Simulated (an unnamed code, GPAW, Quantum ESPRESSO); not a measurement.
# Monolayer Al2ZnS4: surface electronic structure, part 2 of 8

Aim: the bands that angle-resolved photoemission would see on monolayer Al2ZnS4, and the vacuum level.

unnamed code, Quantum ESPRESSO 7.5 and GPAW 26.7.0; DFT, LDA, plane-wave PAW, default files, scalar-relativistic (the session's first sound run).

So far. Step 2 (The crystal that the slab is cut from): At this lattice the functional leaves a pressure of -4.5 GPa, which narrows the bands against the functional's own equilibrium. At the Fermi level the DOS is 0.26 states/eV a cell, a small value.

### 3. Relaxing the atoms

System of this step: Al2ZnS4. The cell holds 7 atoms: 4 S, 1 Zn and 2 Al. Cell: a = 3.688 Å, b = 3.688 Å, c = 24.012 Å, α = 90.0°, β = 90.0°, γ = 120.0°. It derives from Al2ZnS4. How the cell was made: sheets cut from a layered crystal; 1 sheet. Regions: L1, 1 atom (1 S); L2, 1 atom (1 Zn); L3, 1 atom (1 S); mid, 1 atom (1 Al); rest, 3 atoms (2 S and 1 Al). Vacuum lies along c.

The cut or typed positions aren't at rest, and spectra shift with geometry, so the relaxation comes first. A dipole correction cancels the field between unlike faces. A dispersion term is on. Its parameters are those fitted for PBE, a rough choice beside LDA, which binds strongly by itself.

File input.yaml:

```yaml
crystal:
  lattice:
    - [3.688017899, 0.0, 0.0]
    - [-1.84400895, 3.19391719, 0.0]
    - [0.0, 0.0, 24.0116715719]
  atoms:
    - { symbol: S, position: [0.666666667, 0.333333333, 0.6876519] }
    - { symbol: Zn, position: [0.333333333, 0.666666667, 0.658532005] }
    - { symbol: S, position: [0.333333333, 0.666666667, 0.549233589] }
    - { symbol: Al, position: [0.666666667, 0.333333333, 0.502656362] }
    - { symbol: S, position: [0.0, 0.0, 0.443537246] }
    - { symbol: Al, position: [0.0, 0.0, 0.350380748] }
    - { symbol: S, position: [0.666666667, 0.333333333, 0.3123481] }
kpoints:
  mp_grid: { grid: [12, 12, 1] }
scf:
  occupations: { method: fermi_dirac, width: 0.05 }
  n_extra_bands: 8
hamiltonian:
  xc: lda
  pseudopotentials: { kind: paw }
  dispersion: d3bj
output:
  forces: true
  write_potential: true
  volumetric_format: []
efield:
  axis: 3
  dipole_correction: true
relax:
  f_tol: 0.03
  max_steps: 45
```

The run is started by

```bash
dft run input.yaml --threads 8 --pin off --max-ram 14336MiB --backend cpu --events-out ev --progress --plain --runs-dir out
```

Numbers of over 12 decimals in the logs are rounded to 6 here.

The log of the run:

```text
Warning: the engine holds no damping parameters fitted to this dispersion correction and functional, so the run takes those fitted to pbe (hamiltonian.dispersion, under Limitations)
[...]
Crystal: 7 atoms, lattice volume = 282.839 Å³
Basis set: ecut = 420 eV, 5553 PW (Γ)
Bands: 29, of which v1, the nominal top of the filled ones, is band 21 counted from 1 (20 counted from 0)
Symmetry: 6 space group operations
[...]
k-points: 19 of 144 (time reversal used)
[...]
SCF iter   1: F=—  HF=-7758.119278 eV  |F-HF|=—  |Δ(HF+E_count)|=         —  Δρ=4.44e-3  dr2=1.09e0  ethr=1.77e-3  p=-0.169 e·Å  D=-1.08e-1 V/Å  ΔV_dip=2.59 eV  dr2_dipole=5.95e-1  V_vac-E_F(+/−)=6.64/4.04 eV  ⟨swp⟩=9.9  Hψ=3620  notcnv=0  defer=9
efield: sawtooth ramp at fractional position 0.9500 (placed from the atoms, in the widest stretch of the axis that holds none; the zero of the levels goes with the place), width 0.1000; the density the first Hamiltonian is built on has a dipole p = -0.169 e·Å; the dipole correction subtracts the counter field D = -1.08e-1 V/Å, which shifts the + side's vacuum level by +2.59 eV against the − side's; the planar-averaged density in the ramp window peaks in size at 5.7e-5 e/Å³
[...]
SCF iter   2: F=—  HF=-7758.795209 eV  |F-HF|=—  |Δ(HF+E_count)|=   6.76e-1  Δρ=1.85e-2  dr2=3.50e1  ethr=1.77e-3  p=-0.344 e·Å  D=-2.20e-1 V/Å  ΔV_dip=5.29 eV  dr2_dipole=2.18e1  V_vac-E_F(+/−)=7.67/2.38 eV  ⟨swp⟩=3.1  Hψ=989  notcnv=0  defer=45  recentre
[...]
SCF iter   9: F=-7758.024286 eV  HF=-7758.024304 eV  |F-HF|=1.82e-5  |Δ(HF+E_count)|=   3.97e-6  Δρ=2.38e-5  dr2=1.13e-5  ethr=5.36e-8  p=-0.220 e·Å  D=-1.40e-1 V/Å  ΔV_dip=3.37 eV  dr2_dipole=7.19e-6  V_vac-E_F(+/−)=6.94/3.57 eV  ⟨swp⟩=12.8  Hψ=5051  notcnv=0
SCF 1 converged in 9 iterations: F = -7758.024286 eV  dr2 = 1.13e-5
  Residual-converged pass: ⟨swp⟩=1.1  Hψ=628  notcnv=0  max |occ|·‖R‖ = 7.0e-9 eV (tolerance 1.0e-8 eV)  dr2=1.13e-5  dr2_onsite=3.89e-7  max |Δocc| = 2.2e-11
[...]
relax step   1: F+E_penalty+E_count = -7758.02428622 eV  Δ(F+E_penalty+E_count) = +0.000e0 eV  max|allowed force component| = 5.551e-1 eV/Å  Δτ_max = 0.0000 Å  (9 SCF iters, dr2 threshold 2.25e-5 eV, accepted)
[...]
iter 1 solved again at ethr=2.00e-4 eV; its pass at ethr=3.10e-3 eV (dr2=8.39e-2 eV) is discarded
SCF iter   1: F=—  HF=-7758.141000 eV  |F-HF|=—  |Δ(HF+E_count)|=         —  Δρ=5.70e-3  dr2=8.47e-2  ethr=2.00e-4  p=-0.220 e·Å  D=-1.40e-1 V/Å  ΔV_dip=3.37 eV  dr2_dipole=5.62e-3  V_vac-E_F(+/−)=7.02/3.65 eV  ⟨swp⟩=1.3  Hψ=3067  notcnv=0  defer=42
efield: sawtooth ramp at fractional position 0.9500 (handed on by an earlier solve), width 0.1000; the density the first Hamiltonian is built on has a dipole p = -0.220 e·Å; the dipole correction subtracts the counter field D = -1.40e-1 V/Å, which shifts the + side's vacuum level by +3.37 eV against the − side's; the planar-averaged density in the ramp window peaks in size at 2.2e-6 e/Å³
[...]
SCF iter   2: F=—  HF=-7758.140434 eV  |F-HF|=—  |Δ(HF+E_count)|=   5.66e-4  Δρ=2.58e-3  dr2=9.59e-2  ethr=2.00e-4  p=-0.221 e·Å  D=-1.42e-1 V/Å  ΔV_dip=3.40 eV  dr2_dipole=5.67e-3  V_vac-E_F(+/−)=6.78/3.38 eV  ⟨swp⟩=3.1  Hψ=1024  notcnv=0  defer=42
[...]
SCF iter   6: F=-7758.121739 eV  HF=-7758.121738 eV  |F-HF|=3.87e-7  |Δ(HF+E_count)|=   6.35e-6  Δρ=2.50e-5  dr2=2.35e-6  ethr=4.59e-8  p=-0.219 e·Å  D=-1.40e-1 V/Å  ΔV_dip=3.37 eV  dr2_dipole=6.10e-8  V_vac-E_F(+/−)=6.99/3.62 eV  ⟨swp⟩=12.9  Hψ=5696  notcnv=0
SCF 2 converged in 6 iterations: F = -7758.121739 eV  dr2 = 2.35e-6
relax step   2: F+E_penalty+E_count = -7758.12173886 eV  Δ(F+E_penalty+E_count) = -9.745e-2 eV  max|allowed force component| = 3.534e-1 eV/Å  Δτ_max = 0.1947 Å  (6 SCF iters, dr2 threshold 1.93e-5 eV, accepted)
SCF iter   1: F=—  HF=-7758.137536 eV  |F-HF|=—  |Δ(HF+E_count)|=         —  Δρ=1.73e-3  dr2=9.25e-3  ethr=1.96e-4  p=-0.219 e·Å  D=-1.40e-1 V/Å  ΔV_dip=3.37 eV  dr2_dipole=1.80e-5  V_vac-E_F(+/−)=7.02/3.65 eV  ⟨swp⟩=4.9  Hψ=1649  notcnv=0  defer=45
[...]
SCF iter   5: F=-7758.134994 eV  HF=-7758.134995 eV  |F-HF|=1.16e-6  |Δ(HF+E_count)|=   2.97e-5  Δρ=2.67e-5  dr2=2.16e-6  ethr=1.86e-8  p=-0.218 e·Å  D=-1.39e-1 V/Å  ΔV_dip=3.34 eV  dr2_dipole=7.86e-8  V_vac-E_F(+/−)=6.99/3.65 eV  ⟨swp⟩=11.5  Hψ=5472  notcnv=0
SCF 3 converged in 5 iterations: F = -7758.134994 eV  dr2 = 2.16e-6
relax step   3: F+E_penalty+E_count = -7758.13499426 eV  Δ(F+E_penalty+E_count) = -1.326e-2 eV  max|allowed force component| = 7.219e-2 eV/Å  Δτ_max = 0.0777 Å  (5 SCF iters, dr2 threshold 7.80e-6 eV, accepted)
[...]
relax step   4: F+E_penalty+E_count = -7758.13568910 eV  Δ(F+E_penalty+E_count) = -6.948e-4 eV  max|allowed force component| = 4.742e-2 eV/Å  Δτ_max = 0.0104 Å  (5 SCF iters, accepted)
SCF iter   1: F=—  HF=-7758.136153 eV  |F-HF|=—  |Δ(HF+E_count)|=         —  Δρ=2.74e-4  dr2=6.69e-4  ethr=1.38e-5  p=-0.216 e·Å  D=-1.38e-1 V/Å  ΔV_dip=3.32 eV  dr2_dipole=2.34e-4  V_vac-E_F(+/−)=6.99/3.66 eV  ⟨swp⟩=2.3  Hψ=1349  notcnv=0  defer=45
[...]
SCF iter   6: F=-7758.136100 eV  HF=-7758.136100 eV  |F-HF|=1.64e-8  |Δ(HF+E_count)|=   5.26e-9  Δρ=1.81e-6  dr2=2.78e-8  ethr=2.38e-10  p=-0.214 e·Å  D=-1.37e-1 V/Å  ΔV_dip=3.29 eV  dr2_dipole=1.04e-8  V_vac-E_F(+/−)=6.96/3.67 eV  ⟨swp⟩=10.1  Hψ=4111  notcnv=0
SCF 5 converged in 6 iterations: F = -7758.136100 eV  dr2 = 2.78e-8
relax step   5: F+E_penalty+E_count = -7758.13609964 eV  Δ(F+E_penalty+E_count) = -4.105e-4 eV  max|allowed force component| = 2.437e-2 eV/Å  Δτ_max = 0.0162 Å  (6 SCF iters, accepted)
NSCF: frozen V_eff on 19 k-points
the band table was solved once a step of the walk had ended and its energy, with any forces and stress, was formed, with the checks that follow a solve (4122 applications of the Hamiltonian). They found nothing against the state; the energy, forces and stress were not computed again (output.eigenvalues in the input reference)
WARN: The output density's exchange-correlation potential varies sharply where the density is thin. Do not read a vacuum level from v_tot or v_xc, or from such a field of the output density. On a cell that repeats whose density bears no net charge and no dipole along the vacuum's axis use v_es (v_loc + v_h of the components); under efield.dipole_correction with no amplitude use v_es + v_field, which holds any externa [...]
SCF converged after 6 iterations
Free energy (F): -7758.136100 eV
[...]
Internal energy: -7758.129742 eV  (E = F + TS)
E sigma→0 (E₀):  -7758.132921 eV
Entropy (-TS):   -0.006358 eV (-0.908 meV/atom)
Fermi energy:    0.399304 eV
Dipole field:    D = -0.137166 V/Å  (p = -0.214399 e·Å, saw-weighted, corrected)
Work function:   Φ+ = 6.9598 eV   Φ− = 3.6662 eV
Levels:          The Fermi level and band energies are counted from a zero that moves with the ramp; work functions are not
[...]
--- Forces (eV/Å), atoms counted from 1 ---
  atom   1  S      0.00000000     0.00000000     0.00613123
  atom   2  Zn    -0.00000000    -0.00000000    -0.00943317
  atom   3  S     -0.00000000    -0.00000000    -0.01324698
  atom   4  Al     0.00000000     0.00000000     0.02423201
  atom   5  S      0.00000000     0.00000000    -0.01033894
  atom   6  Al     0.00000000     0.00000000     0.00666462
  atom   7  S     -0.00000000    -0.00000000    -0.00500617
  max |Σ_I F_I| component: 9.97e-4 eV/Å
--- Band table (eV; the first three rows and the last of 19) ---
  k-point 0: bands = [... 17 lower, -2.1059, -0.5514, 0.6868, 0.6868, 0.7063, 2.0908, 2.4139, 3.0783, ... 4 higher]
  k-point 1: bands = [... 17 lower, -2.0335, -0.4741, 0.2086, 0.5570, 1.0609, 2.3552, 2.7024, 2.9125, ... 4 higher]
  k-point 2: bands = [... 17 lower, -1.9898, -0.7708, -0.3719, 0.2296, 1.4621, 2.3758, 2.9616, 3.4130, ... 4 higher]
  k-point 18: bands = [... 17 lower, -3.4853, -2.5321, -1.9822, -0.0721, 2.1622, 2.5805, 2.9320, 4.6873, ... 4 higher]
--- Relaxed structure (5 steps of the walk, 5 accepted, 0 SCFs on fresh bases) ---
  F+E_penalty+E_count = -7758.13609964 eV   max|allowed force component| = 2.437e-2 eV/Å
  atoms:
    - { symbol: S, position: [0.666667, 0.333333, 0.676491] }
    - { symbol: Zn, position: [0.333333, 0.666667, 0.652682] }
    - { symbol: S, position: [0.333333, 0.666667, 0.548439] }
    - { symbol: Al, position: [0.666667, 0.333333, 0.504315] }
    - { symbol: S, position: [-4.055269922544735e-18, -5.7630289207954244e-18, 0.446961] }
    - { symbol: Al, position: [-3.710709075581137e-18, -6.107589767665593e-18, 0.356281] }
    - { symbol: S, position: [0.666667, 0.333333, 0.319171] }
```

It took 15 s on 8 threads of Arm Neoverse N1, shared host; peak memory 0.83 GiB; 1.9 min of CPU time.

The steps of the relaxation:

```csv
step,energy less that of the first step (eV),largest force component (eV/Å)
1,0.0000,0.5551
2,-0.0975,0.3534
3,-0.1107,0.0722
4,-0.1114,0.0474
5,-0.1118,0.0244
```

Forces are held to the 6 operations that the run works with; a distortion that breaks them can't arise in this run.

The atoms that moved most (Å):

```csv
atom,dx,dy,dz,length
S1,0.000,0.000,-0.268,0.268
S7,0.000,0.000,0.164,0.164
Al6,0.000,0.000,0.142,0.142
Zn2,0.000,0.000,-0.140,0.140
S5,0.000,0.000,0.082,0.082
Al4,0.000,0.000,0.040,0.040
S3,0.000,0.000,-0.019,0.019
```

This step gave:

| Item | Value |
| --- | --- |
| free energy | -7758.1361 eV |
| energy at zero smearing | -7758.1329 eV |
| smearing term TS | 0.006358 eV |
| Fermi energy | 0.3993 eV |
| work function, upper face | 6.958 eV |
| work function, lower face | 3.668 eV |

The relaxation ends 16 meV an atom lower, with a largest force component of 0.024 eV/Å.

### 4. Layer-resolved bands, DOS and potential

The main run: bands along the zone's path, the projected DOS and the planar potential.

File input.yaml:

```yaml
crystal:
  lattice:
    - [3.6880178989, 3.0e-10, 0.0]
    - [-1.8440089497, 3.1939171899, 0.0]
    - [0.0, 0.0, 24.0116715719]
  atoms:
    - { symbol: S, position: [0.6666666667, 0.3333333333, 0.6764911656] }
    - { symbol: Zn, position: [0.3333333333, 0.6666666667, 0.6526818929] }
    - { symbol: S, position: [0.3333333333, 0.6666666667, 0.5484388477] }
    - { symbol: Al, position: [0.6666666667, 0.3333333333, 0.5043153188] }
    - { symbol: S, position: [0.0, 0.0, 0.4469608194] }
    - { symbol: Al, position: [0.0, 0.0, 0.3562812199] }
    - { symbol: S, position: [0.6666666667, 0.3333333333, 0.3191706857] }
kpoints:
  mp_grid: { grid: [12, 12, 1] }
scf:
  occupations: { method: fermi_dirac, width: 0.05 }
  n_extra_bands: 9
hamiltonian:
  xc: lda
  pseudopotentials: { kind: paw }
output:
  forces: true
  write_potential: true
  volumetric_format: []
  efg: { contact_densities: true }
  dos:
    projected: true
    de: 0.05
    e_range: [-30, 12]
    method: { smearing: { sigma: 0.15, scheme: gaussian } }
  eigenstates:
    kpoints:
      - [0.33333333, 0.33333333, 0.0]
      - [0.31666667, 0.31666667, 0.0]
      - [0.3, 0.3, 0.0]
      - [0.28333333, 0.28333333, 0.0]
      - [0.26666667, 0.26666667, 0.0]
      - [0.25, 0.25, 0.0]
      # [... 40 more points ...]
      - [0.36666667, 0.26666667, 0.0]
      - [0.35, 0.3, 0.0]
    e_range: [-8.0, 4.0]
    unfold:
      supercell_matrix: [[1, 0, 0], [0, 1, 0], [0, 0, 1]]
      layers:
        axis: 3
        edges: [0.152585, 0.400801, 0.4219, 0.573762, 0.60056, 0.843077]
efield:
  axis: 3
  dipole_correction: true
```

The log of the run:

```text
[...]
Crystal: 7 atoms, lattice volume = 282.839 Å³
Basis set: ecut = 420 eV, 5553 PW (Γ)
Bands: 30, of which v1, the nominal top of the filled ones, is band 21 counted from 1 (20 counted from 0)
Symmetry: 6 space group operations
[...]
k-points: 19 of 144 (time reversal used)
[...]
SCF iter   1: F=—  HF=-7756.418301 eV  |F-HF|=—  |Δ(HF+E_count)|=         —  Δρ=4.42e-3  dr2=1.05e0  ethr=1.77e-3  p=-0.156 e·Å  D=-9.97e-2 V/Å  ΔV_dip=2.39 eV  dr2_dipole=5.42e-1  V_vac-E_F(+/−)=6.57/4.17 eV  ⟨swp⟩=9.8  Hψ=3809  notcnv=0  defer=12
[...]
SCF iter  14: F=-7756.313731 eV  HF=-7756.313731 eV  |F-HF|=2.05e-9  |Δ(HF+E_count)|=   1.15e-8  Δρ=7.13e-7  dr2=3.03e-9  ethr=2.38e-10  p=-0.214 e·Å  D=-1.37e-1 V/Å  ΔV_dip=3.29 eV  dr2_dipole=3.27e-10  V_vac-E_F(+/−)=6.96/3.67 eV  ⟨swp⟩=21.7  Hψ=5039  notcnv=0
SCF 1 converged in 14 iterations: F = -7756.313731 eV  dr2 = 3.03e-9
[...]
efield: sawtooth ramp at fractional position 0.9478 (kept from the solve that this one continues, or follows in the run), width 0.1000; the density the first Hamiltonian is built on has a dipole p = -0.214 e·Å; the dipole correction subtracts the counter field D = -1.37e-1 V/Å, which shifts the + side's vacuum level by +3.29 eV against the − side's; the planar-averaged density in the ramp window peaks in size at 1.5e-6 e/Å³
[...]
SCF converged after 14 iterations
Free energy (F): -7756.313731 eV
[...]
Internal energy: -7756.307372 eV  (E = F + TS)
E sigma→0 (E₀):  -7756.310551 eV
Entropy (-TS):   -0.006359 eV (-0.908 meV/atom)
Fermi energy:    0.406477 eV
Dipole field:    D = -0.137074 V/Å  (p = -0.214256 e·Å, saw-weighted, corrected)
Work function:   Φ+ = 6.9588 eV   Φ− = 3.6674 eV
[...]
--- Forces (eV/Å), atoms counted from 1 ---
  atom   1  S     -0.00000000     0.00000000     0.10642612
  atom   2  Zn     0.00000000    -0.00000000     0.08296060
  atom   3  S      0.00000000    -0.00000000    -0.01693513
  atom   4  Al    -0.00000000     0.00000000     0.01991456
  atom   5  S     -0.00000000     0.00000000    -0.01027112
  atom   6  Al     0.00000000     0.00000000    -0.07958869
  atom   7  S      0.00000000    -0.00000000    -0.10355305
  max |Σ_I F_I| component: 1.05e-3 eV/Å
[...]
atom   1  S  V_zz =    -9.087486   η = 0.0000   by run symmetry: allowed
            electrostatic potential = -1627.703609 V   contact ρ = 19602.542464 e/Å³
  atom   2  Zn V_zz =    +8.806532   η = 0.0000   by run symmetry: allowed
            electrostatic potential = -3935.523622 V   contact ρ = 165748.317176 e/Å³
  atom   3  S  V_zz =    -5.465123   η = 0.0000   by run symmetry: allowed
            electrostatic potential = -1625.971690 V   contact ρ = 19603.422371 e/Å³
  atom   4  Al V_zz =    +1.407407   η = 0.0000   by run symmetry: allowed
            electrostatic potential = -1219.298585 V   contact ρ = 9982.204914 e/Å³
  atom   5  S  V_zz =    +3.999930   η = 0.0000   by run symmetry: allowed
            electrostatic potential = -1625.479922 V   contact ρ = 19603.052962 e/Å³
  atom   6  Al V_zz =    -1.953019   η = 0.0000   by run symmetry: allowed
            electrostatic potential = -1219.110516 V   contact ρ = 9983.603072 e/Å³
  atom   7  S  V_zz =    -8.462718   η = 0.0000   by run symmetry: allowed
            electrostatic potential = -1624.522671 V   contact ρ = 19602.553046 e/Å³
--- Band table (eV; the first three rows and the last of 19) ---
  k-point 0: bands = [... 17 lower, -2.0987, -0.5442, 0.6940, 0.6940, 0.7135, 2.0980, 2.4212, 3.0854, ... 5 higher]
  k-point 1: bands = [... 17 lower, -2.0263, -0.4668, 0.2158, 0.5642, 1.0680, 2.3624, 2.7095, 2.9197, ... 5 higher]
  k-point 2: bands = [... 17 lower, -1.9826, -0.7636, -0.3646, 0.2368, 1.4693, 2.3830, 2.9687, 3.4202, ... 5 higher]
  k-point 18: bands = [... 17 lower, -3.4781, -2.5249, -1.9750, -0.0649, 2.1693, 2.5877, 2.9391, 4.6944, ... 5 higher]
```

Elapsed: 16 s, on 8 threads; peak memory 0.94 GiB; 2 min of CPU time.

Numbers from this step:

| Property | Result |
| --- | --- |
| free energy | -7756.3137 eV |
| energy at zero smearing | -7756.3106 eV |
| smearing term TS | 0.006359 eV |
| Fermi energy | 0.4065 eV |
| share of occupied states in no projected shell | 0.0109 of the occupied states in the window |
| DOS at the Fermi level | 0.9429 states/eV/cell |
| work function, lower face | 3.667 eV |

A(k,E), total over k along the path and E. Zero: Fermi level.

Ten even steps from '0' (0.18 eV⁻¹) to '9' (6.66 eV⁻¹), each cell a mean:
```
221223222243334321110000001332
222222222233333221111100012112
111111222101110000111111221111
000000000110001111001111101100
000000000012322001110000011000
000000000124442110011111110000
111111112221012222111222211111
000001122321112322232211100000
000001111100000010001111100000
000011110000000001000000011000
112221211122222212321111111221
222112223334443211123333322222
111223333344444432111000012111
322223211332223234432110011223
333332223222332221234333333333
223322233333233333323444432222
332222333332223332233344443333
544334444322222244333344555555
888999876665556667777766678888
456666654444444445666555555554
222222111111111111122211111222
221101111111111111110111222222
```
Columns: k along the path (Å⁻¹) from 0 to 2.69; rows upwards: E (eV) from -7.7 to 2.65.

A(k,E), top over k along the path and E. Zero: Fermi level.

Values in eV⁻¹, 12 rows by 16 columns, each cell a mean:
```
0.06 0.05 0.04 0.04 0.04 0.08 0.11 0.10 0.06 0.04 0.04 0.03 0.04 0.03 0.05 0.06
0.05 0.05 0.04 0.04 0.05 0.09 0.17 0.13 0.07 0.05 0.06 0.06 0.07 0.06 0.05 0.05
0.09 0.09 0.08 0.09 0.16 0.61 1.43 1.01 0.31 0.13 0.10 0.10 0.10 0.10 0.09 0.09
0.79 0.77 0.72 0.77 1.22 1.46 0.75 1.18 1.37 1.23 0.92 0.79 0.79 0.78 0.78 0.80
0.20 0.23 0.47 1.01 1.13 0.69 0.54 0.56 1.02 0.72 0.91 1.03 1.01 0.69 0.24 0.20
0.37 0.70 0.98 0.77 0.37 0.12 0.10 0.11 0.18 0.70 0.37 0.23 0.25 0.56 0.73 0.38
0.83 0.65 0.44 0.38 0.30 0.23 0.18 0.20 0.25 0.31 0.48 0.40 0.35 0.35 0.56 0.83
0.46 0.51 0.61 0.39 0.23 0.24 0.27 0.25 0.24 0.34 0.58 0.35 0.25 0.29 0.37 0.45
0.82 0.69 0.43 0.32 0.28 0.29 0.29 0.29 0.28 0.28 0.38 0.78 0.74 0.69 0.73 0.82
2.15 1.90 1.61 1.50 1.47 1.50 1.53 1.51 1.48 1.50 1.61 1.86 2.23 2.25 2.19 2.17
2.84 3.00 3.15 3.17 3.17 3.10 3.07 3.08 3.14 3.16 3.09 2.95 2.80 2.81 2.85 2.83
0.29 0.31 0.36 0.40 0.46 0.50 0.51 0.51 0.48 0.43 0.39 0.35 0.33 0.32 0.30 0.29
```
Columns: k along the path (Å⁻¹) from 0 to 2.69; rows upwards: E (eV) from -7.7 to 2.65.

[end of part 2 of 8]

[Logs are printed without paths, hosts, clocks, repeated set-up lines and the standing remarks that a program may print on its own settings, such as how far it seeks lower states.]

[Hosts, paths, dates, database ids (printed as entryN), source tags and the programs' standing remarks are cut or masked in the printed files.]

[Maps of the electrostatic potential energy from the unnamed code leave out the sawtooth potential of an applied field or a dipole correction, so their vacuum need not be flat; work functions include it.]
